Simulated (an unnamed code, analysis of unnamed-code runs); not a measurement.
**TaAlO4 (C2/m), V_O hop (2.5 Å): barriers by charge state**

Aim: compare the barrier of one jump in TaAlO4 (C2/m) across charge states. The case: V_O hop (2.5 Å), in a cell of 48 host atoms with 1 O taken out.

Calculated with analysis of the unnamed code runs 0.2.0; migration barriers of one hop by charge state from climbing-image bands, LDA; no image-charge correction, which largely cancels along a path.

**1. Set-up**

The cell holds 47 atoms: 8 Ta, 8 Al and 31 O. Cell: a = 7.420 Å, b = 11.800 Å, c = 12.622 Å, α = 35.2°, β = 95.8°, γ = 78.5°. It derives from TaAlO4 (space group C2/m). Nearest the centre at fractional (0.610, 0.562, 0.640): O20 at 1.24 Å, Al16 at 1.49 Å, Ta3 at 1.63 Å, O44 at 2.37 Å, O26 at 2.38 Å, Al10 at 2.43 Å, O36 at 2.44 Å, O39 at 2.75 Å.

Coordinates:

```xyz
47
Lattice="-1.9514 3.7499 6.0986 10.1004 0.0000 6.1006 12.0518 3.7499 0.0020" Properties=species:S:1:pos:R:3 pbc="T T T"
Ta    6.8499    1.8750    1.4160
Ta   12.8758    3.7499    1.4170
Ta   10.9244    3.7499    7.5156
Ta   16.9503    5.6249    7.5166
Ta    3.2505    1.8750    4.6846
Ta    9.2763    3.7499    4.6856
Ta    7.3249    3.7499   10.7842
Ta   13.3508    5.6249   10.7852
Al    6.8441    1.8750    5.0082
Al   12.8700    3.7499    5.0092
Al    0.8183    3.7499    5.0071
Al    6.8441    5.6249    5.0082
Al   13.3566    1.8750    7.1930
Al   19.3825    3.7499    7.1941
Al    7.3307    3.7499    7.1920
Al   13.3566    5.6249    7.1930
O    11.4182    1.8750    7.3326
O    17.4441    3.7499    7.3336
O     5.3924    3.7499    7.3316
O    11.4182    5.6249    7.3326
O     8.7825    1.8750    4.8686
O    14.8084    3.7499    4.8696
O     2.7566    3.7499    4.8676
O     8.7825    5.6249    4.8686
O     5.0328    1.8750    5.2826
O    11.0587    3.7499    5.2836
O     9.1073    3.7499   11.3822
O    15.1332    5.6249   11.3832
O     5.0676    1.8750    0.8180
O    11.0935    3.7499    0.8190
O     9.1421    3.7499    6.9176
O    15.1680    5.6249    6.9186
O     3.3979    1.8750    2.8896
O     9.4238    3.7499    2.8906
O     7.4724    3.7499    8.9891
O    13.4983    5.6249    8.9902
O     6.7025    1.8750    3.2110
O    12.7284    3.7499    3.2120
O    10.7770    3.7499    9.3106
O    16.8029    5.6249    9.3116
O    13.2386    1.8750    5.2341
O    19.2645    3.7499    5.2351
O     7.2127    3.7499    5.2331
O    13.2386    5.6249    5.2341
O     6.9622    1.8750    6.9671
O     0.9363    3.7499    6.9661
O     6.9622    5.6249    6.9671
```

The cell's shortest repeat is 7.4 Å.

**2. The bands**

Climbing-image bands with the unnamed code at the zone centre alone, on 4 threads of Arm Neoverse V2, shared host:

```csv
charge,moment (μB),images,iterations,energies along the band (eV),time
+2,0,5,14,"0.00, 0.11, 0.54, 1.09, 1.26, 1.19, 1.14",4 min
0,0,5,14,"0.00, 0.31, 1.40, 2.23, 1.41, 0.37, 0.06",4.2 min
+1,1,5,9,"0.00, 0.24, 1.25, 1.68, 1.34, 0.69, 0.39",6.4 min
```

**3. Barriers and rates**

Arrhenius rates with an assumed prefactor of 1e13 per second. The hop rate by temperature:

```csv
temperature (K),charge +2 (1/s),charge +0 (1/s),"charge +1, moment 1 (1/s)"
200,2.3e-19,7.1e-44,5.6e-30
300,8.0e-9,3.7e-25,6.8e-16
400,0.00151,8.4e-16,7.5e-9
600,284,1.9e-6,0.0826
800,1.2e5,0.0917,274
1000,4.7e6,58.9,35506
```

**4. Summary of results**

```yaml
barrier_at_charge_plus_2: 1.26 eV
barrier_at_charge_0: 2.23 eV
barrier_at_charge_plus_1_1_mu_b: 1.68 eV
```

What this shows: The barrier is lowest at charge +2 (1.26 eV) and highest at 0 (2.23 eV). No image-charge correction is applied. The order of the top as a saddle was not checked for all atoms, so a bent path could be lower. Limits: sampling at the zone centre alone can move energies of charged and open-shell states by tenths of an eV or more in cells of this size; periodic copies of the defect are only 7.4 Å apart; spin–orbit coupling, which can matter with heavy atoms, is left out.

[Logs are printed without paths, hosts, clocks, repeated set-up lines and the standing remarks that a program may print on its own settings, such as how far it seeks lower states.]

[Hosts, paths, dates, database ids (printed as entryN), source tags and the programs' standing remarks are cut or masked in the printed files.]
